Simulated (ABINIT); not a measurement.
# CaS (Oldhamite): G0W0 in ABINIT against the bands in the screening

Aim: move the bands in the screening of a G0W0 run on CaS (Oldhamite) over a wide range.

Method: LDA and many-body steps on it, plane waves, in ABINIT 10.8.3.

The database entry behind the starting cell differs from later determinations by our own check (0.1 to 0.3 % short, probably kX units), so it need not match the best structure at ambient conditions.

### 1. Set-up

Symmetry: Fm-3m, No. 225, cubic system. The conventional cell has a = 5.686 Å, b = 5.686 Å, c = 5.686 Å, α = 90.00°, β = 90.00°, γ = 90.00°. Ca has 6 S at 2.84 Å nearest. S has 6 Ca at 2.84 Å nearest. Farther neighbours and most contacts between anions are not listed.

The cell and positions come from the Crystallography Open Database and are kept as given unless a step says otherwise.

### 2. Screening, 4×4×4 mesh, 16 bands, screening to 106.1 eV

This step: ABINIT 10.8.3; RPA screening on LDA, plane waves, norm-conserving pseudopotentials.

The RPA dielectric matrix is built and inverted for each q.

File run.abi:

```
acell 3*1.0 Angstrom
rprim 
  -0.000000000000 2.843000000000 2.843000000000
  2.843000000000 -0.000000000000 2.843000000000
  2.843000000000 2.843000000000 -0.000000000000
ntypat 2
znucl 20 16
natom 2
typat 1 2
xred 
  0.000000000000 0.000000000000 0.000000000000
  0.500000000000 0.500000000000 0.500000000000
pp_dirpath "pseudos"
pseudos "Ca.upf, S.upf"
ecut 30
ngkpt 4 4 4
nshiftk 1
shiftk 0 0 0
kptopt 1
chksymbreak 0
istwfk *1
occopt 1
irdwfk 1
optdriver 3
nband 16
ecuteps 3.9
inclvkb 2
awtr 1
symchi 1
indata_prefix "in"
outdata_prefix "out"
tmpdata_prefix "tmp"
```

Run with:

```sh
OMP_NUM_THREADS=1 mpirun -n 4 abinit run.abi > log
```

Log:

```text
.Version 10.8.3 of ABINIT. v10.8.2 released Aug 2026.

 Symmetries : space group Fm -3 m (#225); Bravais cF (face-center cubic)
[... echo of the input left out ...]
== DATASET  1 ==================================================================
-   mpi_nproc: 4, omp_nthreads: 1 (-1 if OMP is not activated)

--- !DatasetInfo
iteration_state: {dtset: 1, }
dimensions: {natom: 2, nkpt: 8, mband: 16, nsppol: 1, nspinor: 1, nspden: 1, mpw: 2468, }
cutoff_energies: {ecut:  30.0, pawecutdg:  -1.0, }
electrons: {nelect:   1.60000000E+01, charge:   0.00000000E+00, occopt:   1.00000000E+00, tsmear:   1.00000000E-02, }

 SCREENING: Calculation of the susceptibility and dielectric matrices

 Based on a program developped by R.W. Godby, V. Olevano, G. Onida, and L. Reining.
 Incorporated in ABINIT by V. Olevano, G.-M. Rignanese, and M. Torrent.
.Using double precision arithmetic ; gwpc =  8

[... cell and pseudopotentials left out ...]
--------------------------------------------------------------------------------

 ==== K-mesh for the wavefunctions ====
 Number of points in the irreducible wedge :     8
[... list of points left out ...]
 Together with 48 symmetry operations and time-reversal symmetry
 yields    64 points in the full Brillouin Zone.

 ==== Q-mesh for the screening function ====
 Number of points in the irreducible wedge :     8
[... list of points left out ...]
 Together with 48 symmetry operations and time-reversal symmetry
 yields    64 points in the full Brillouin Zone.

 setmesh: FFT mesh size selected  =    25x   25x   25
          total number of points  =        15625

 vcoul_init : cutoff-mode = AUXILIARY_FUNCTION
 q-points for optical limit:   1
     1)      0.000010    0.000020    0.000030

- screening: taking advantage of time-reversal symmetry
- Maximum band index for partially occupied states nbvw = 8
- Remaining bands to be divided among processors   nbcw = 8
- Number of bands treated by each node ~2

 Number of electrons calculated from density =   16.0000; Expected =   16.0000
 average of density, n =  0.051590
 r_s =    1.6664
 omega_plasma =   21.9097 [eV]

 calculating chi0 at frequencies [eV] :
  1    0.000000E+00    0.000000E+00
  2    0.000000E+00    2.190973E+01

--------------------------------------------------------------------------------
  q-point number  1        q = ( 0.000000, 0.000000, 0.000000) [r.l.u.]
--------------------------------------------------------------------------------
[... chi0 elements left out ...]
 For q-point:  0.000010 0.000020 0.000030
  dielectric constant =   5.3446
  dielectric constant without local fields =   6.1195

  Average fulfillment of the sum rule on Im[epsilon] for q-point    1 :     19.13  [%]
[... wings left out ...]
  q-point number  2        q = ( 0.250000, 0.000000, 0.000000) [r.l.u.]
--------------------------------------------------------------------------------
[... chi0 elements left out ...]
  Average fulfillment of the sum rule on Im[epsilon] for q-point    2 :     50.13  [%]

 [... 6 further q-points ...]
```

The job ended after 5.6 s (4 MPI ranks of Arm Neoverse N1, shared host; peak memory 0.35 GiB).

This step gave:

```yaml
eps_infinity_with_local_fields_on_this_mesh_along_the_program_s_q_direction: 5.345
the_same_without_local_fields: 6.120
plasma_frequency: 21.91 eV
plane_waves_in_the_screening_matrix: 113
```

Local fields lower ε∞ by 13 %. On a Γ-centred mesh this coarse the value itself is usually too large, while a short band sum pulls it down.

### 3. 16 bands

The self-energy is evaluated for the states that the input lists, and the levels follow from it, in one-shot runs by the linearised quasiparticle equation.

This step: G0W0 on LDA, plane waves, norm-conserving pseudopotentials.

Edit run.abi of step 2 so:

```diff
@@ -23,8 +23,17 @@
 irdwfk 1
-optdriver 3
-nband 16
+optdriver 4
+nband 34
+gwcalctyp 0
+ecutsigx 30
+symsigma 1
+nkptgw 2
+kptgw 
+  0.0000000000 0.0000000000 0.0000000000
+  0.5000000000 0.5000000000 0.0000000000
+bdgw 
+  6 12
+  7 10
 ecuteps 3.9
-inclvkb 2
-awtr 1
-symchi 1
+irdscr 1
+ppmodel 1
 indata_prefix "in"
```

Log:

```text
.Version 10.8.3 of ABINIT. v10.8.2 released Aug 2026.

 Symmetries : space group Fm -3 m (#225); Bravais cF (face-center cubic)
[... echo of the input left out ...]
== DATASET  1 ==================================================================
-   mpi_nproc: 4, omp_nthreads: 1 (-1 if OMP is not activated)

--- !DatasetInfo
iteration_state: {dtset: 1, }
dimensions: {natom: 2, nkpt: 8, mband: 34, nsppol: 1, nspinor: 1, nspden: 1, mpw: 2468, }
cutoff_energies: {ecut:  30.0, pawecutdg:  -1.0, }
electrons: {nelect:   1.60000000E+01, charge:   0.00000000E+00, occopt:   1.00000000E+00, tsmear:   1.00000000E-02, }

 SIGMA: Calculation of the GW corrections

 Based on a program developped by R.W. Godby, V. Olevano, G. Onida, and L. Reining.
 Incorporated in ABINIT by V. Olevano, G.-M. Rignanese, and M. Torrent.
.Using double precision arithmetic ; gwpc =  8

[... cell and pseudopotentials left out ...]
--------------------------------------------------------------------------------

 ==== K-mesh for the wavefunctions ====
 Number of points in the irreducible wedge :     8
[... list of points left out ...]
 Together with 48 symmetry operations and time-reversal symmetry
 yields    64 points in the full Brillouin Zone.

 ==== Q-mesh for screening function ====
 Number of points in the irreducible wedge :     8
[... list of points left out ...]
 Together with 48 symmetry operations and time-reversal symmetry
 yields    64 points in the full Brillouin Zone.

 vcoul_init : cutoff-mode = AUXILIARY_FUNCTION
 q-points for optical limit:   1
     1)      0.000010    0.000020    0.000030
 setmesh: FFT mesh size selected  =    40x   40x   40
          total number of points  =        64000

 Number of electrons calculated from density =   16.0000; Expected =   16.0000
 average of density, n =  0.051590
 r_s =    1.6664
 omega_plasma =   21.9097 [eV]

 === KS Band Gaps ===
  >>>> For spin  1
   Minimum direct gap =   2.9650 [eV], located at k-point      :   0.5000  0.5000  0.0000
   Fundamental gap    =   2.1409 [eV], Top of valence bands at :   0.0000  0.0000  0.0000
                                       Bottom of conduction at :   0.5000  0.5000  0.0000
 SIGMA fundamental parameters:
 PLASMON POLE MODEL  1
 number of plane-waves for SigmaX                 2421
 number of plane-waves for SigmaC and W            113
 number of plane-waves for wavefunctions          2421
 number of bands                                    34
 number of independent spin polarizations            1
 number of spinorial components                      1
 number of k-points in IBZ                           8
 number of q-points in IBZ                           8
 number of symmetry operations                      48
 number of k-points in BZ                           64
 number of q-points in BZ                           64
 number of frequencies for dSigma/dE                 9
 frequency step for dSigma/dE [eV]                0.25
 number of omega for Sigma on real axis              0
 max omega for Sigma on real axis  [eV]           0.00
 zcut for avoiding poles [eV]                     0.10

 EPSILON^-1 parameters (SCR file):
 dimension of the eps^-1 matrix on file            113
 dimension of the eps^-1 matrix used               113
 number of plane-waves for wavefunctions          2421
 number of bands                                    16
 number of q-points in IBZ                           8
 number of frequencies                               2
 number of real frequencies                          1
 number of imag frequencies                          1

 matrix elements of self-energy operator (all in [eV])

 Perturbative Calculation

--- !SelfEnergy_ee
iteration_state: {dtset: 1, }
kpoint     : [   0.000,    0.000,    0.000, ]
spin       : 1
KS_gap     :    3.902
QP_gap     :    5.676
Delta_QP_KS:    1.774
data: !SigmaeeData |
     Band     E0 <VxcDFT>   SigX SigC(E0)      Z dSigC/dE  Sig(E)    E-E0       E
        6   4.004 -13.024 -16.098   2.510   0.790  -0.266 -13.470  -0.446   3.557
        7   4.004 -13.024 -16.098   2.510   0.790  -0.266 -13.470  -0.446   3.557
        8   4.004 -13.024 -16.098   2.510   0.790  -0.266 -13.470  -0.446   3.557
        9   7.906  -9.868  -5.092  -3.160   0.822  -0.217  -8.541   1.328   9.234
       10   7.968 -12.379  -6.169  -3.421   0.804  -0.244 -10.137   2.243  10.210
       11   7.968 -12.379  -6.169  -3.421   0.804  -0.244 -10.137   2.243  10.210
       12   7.968 -12.379  -6.169  -3.421   0.804  -0.244 -10.137   2.243  10.210

--- !SelfEnergy_ee
iteration_state: {dtset: 1, }
kpoint     : [   0.500,    0.500,    0.000, ]
spin       : 1
KS_gap     :    2.965
QP_gap     :    5.248
Delta_QP_KS:    2.283
data: !SigmaeeData |
     Band     E0 <VxcDFT>   SigX SigC(E0)      Z dSigC/dE  Sig(E)    E-E0       E
        7   3.180 -12.597 -15.985   2.696   0.786  -0.272 -13.141  -0.543   2.636
        8   3.180 -12.597 -15.985   2.696   0.786  -0.272 -13.141  -0.543   2.636
        9   6.144 -10.499  -5.428  -2.945   0.818  -0.222  -8.760   1.739   7.884
       10   9.468 -15.088  -8.111  -3.490   0.794  -0.260 -12.321   2.767  12.235

== END DATASET(S) ==============================================================
================================================================================

 -outvars: echo values of variables after computation  --------
           etotal      0.0000000000E+00
            nband          34
             nkpt           8
          spgroup         225
 [... the other variables as echoed above ...]

 Calculation completed.
```

The job ended after 5.4 s (4 MPI ranks; peak memory 0.4 GiB).

Numbers from this step:

| Property | Result |
| --- | --- |
| G0W0 gap on the points computed | 4.327 eV |
| starting gap on the mesh | 2.141 eV |
| k of the valence top | 0, 0, 0 |
| k of the conduction bottom | 0.5, 0.5, 0 |
| Z at the valence top | 0.79 |
| Z at the conduction bottom | 0.818 |
| least direct G0W0 gap on the computed points | 5.248 eV |

The gap on the mesh goes from 2.14 eV to 4.33 eV, a correction of +2.19 eV.

### 4. Screening, 4×4×4 mesh, 34 bands, screening to 106.1 eV

This step: RPA screening on LDA, plane waves, norm-conserving pseudopotentials.

Edit run.abi of step 3 so:

```diff
@@ -23,17 +23,8 @@
 irdwfk 1
-optdriver 4
+optdriver 3
 nband 34
-gwcalctyp 0
-ecutsigx 30
-symsigma 1
-nkptgw 2
-kptgw 
-  0.0000000000 0.0000000000 0.0000000000
-  0.5000000000 0.5000000000 0.0000000000
-bdgw 
-  6 12
-  7 10
 ecuteps 3.9
-irdscr 1
-ppmodel 1
+inclvkb 2
+awtr 1
+symchi 1
 indata_prefix "in"
```

Log:

```text
.Version 10.8.3 of ABINIT. v10.8.2 released Aug 2026.

 Symmetries : space group Fm -3 m (#225); Bravais cF (face-center cubic)
[... echo of the input left out ...]
== DATASET  1 ==================================================================
-   mpi_nproc: 4, omp_nthreads: 1 (-1 if OMP is not activated)

--- !DatasetInfo
iteration_state: {dtset: 1, }
dimensions: {natom: 2, nkpt: 8, mband: 34, nsppol: 1, nspinor: 1, nspden: 1, mpw: 2468, }
cutoff_energies: {ecut:  30.0, pawecutdg:  -1.0, }
electrons: {nelect:   1.60000000E+01, charge:   0.00000000E+00, occopt:   1.00000000E+00, tsmear:   1.00000000E-02, }

 SCREENING: Calculation of the susceptibility and dielectric matrices

 Based on a program developped by R.W. Godby, V. Olevano, G. Onida, and L. Reining.
 Incorporated in ABINIT by V. Olevano, G.-M. Rignanese, and M. Torrent.
.Using double precision arithmetic ; gwpc =  8

[... cell and pseudopotentials left out ...]
--------------------------------------------------------------------------------

 ==== K-mesh for the wavefunctions ====
 Number of points in the irreducible wedge :     8
[... list of points left out ...]
 Together with 48 symmetry operations and time-reversal symmetry
 yields    64 points in the full Brillouin Zone.

 ==== Q-mesh for the screening function ====
 Number of points in the irreducible wedge :     8
[... list of points left out ...]
 Together with 48 symmetry operations and time-reversal symmetry
 yields    64 points in the full Brillouin Zone.

 setmesh: FFT mesh size selected  =    25x   25x   25
          total number of points  =        15625

 vcoul_init : cutoff-mode = AUXILIARY_FUNCTION
 q-points for optical limit:   1
     1)      0.000010    0.000020    0.000030

- screening: taking advantage of time-reversal symmetry
- Maximum band index for partially occupied states nbvw = 8
- Remaining bands to be divided among processors   nbcw = 26
- Number of bands treated by each node ~6

 Number of electrons calculated from density =   16.0000; Expected =   16.0000
 average of density, n =  0.051590
 r_s =    1.6664
 omega_plasma =   21.9097 [eV]

 calculating chi0 at frequencies [eV] :
  1    0.000000E+00    0.000000E+00
  2    0.000000E+00    2.190973E+01

--------------------------------------------------------------------------------
  q-point number  1        q = ( 0.000000, 0.000000, 0.000000) [r.l.u.]
--------------------------------------------------------------------------------
[... chi0 elements left out ...]
 For q-point:  0.000010 0.000020 0.000030
  dielectric constant =   5.4258
  dielectric constant without local fields =   6.3371

  Average fulfillment of the sum rule on Im[epsilon] for q-point    1 :     46.55  [%]
[... wings left out ...]
  q-point number  2        q = ( 0.250000, 0.000000, 0.000000) [r.l.u.]
--------------------------------------------------------------------------------
[... chi0 elements left out ...]
  Average fulfillment of the sum rule on Im[epsilon] for q-point    2 :     67.14  [%]

 [... 6 further q-points ...]
```

Run time: 12 s. Hardware: 4 MPI ranks; peak memory 0.43 GiB; 42 s of CPU time.

Numbers from this step:

```
ε∞ with local fields, on this mesh, along the program's q direction : 5.426
the same without local fields                                       : 6.337
plasma frequency                                                    : 21.91 eV
plane waves in the screening matrix                                 : 113
```

(Continued in part 2 of 2.)

[Paths, hosts, dates, memory and timing lines, banners, echoed tables and standing remarks are left out of the program output.]

[Logs are printed without paths, hosts, clocks, repeated set-up lines and the standing remarks that a program may print on its own settings, such as how far it seeks lower states.]

[Runs of the session that timed out or met a known fault of the program may be left out.]

[Hosts, paths, dates, database ids (printed as entryN), source tags and the programs' standing remarks are cut or masked in the printed files.]

[G0W0 gaps are taken among the corrected bands and points alone; a level outside them can change the order at an edge.]

[Where the unnamed code stands beside ABINIT at settings called matched, ABINIT's density can come from a denser mesh and the files from another edition; pairs whose starting gaps differed by over 0.03 eV were left out, so agreement reads better than it is.]
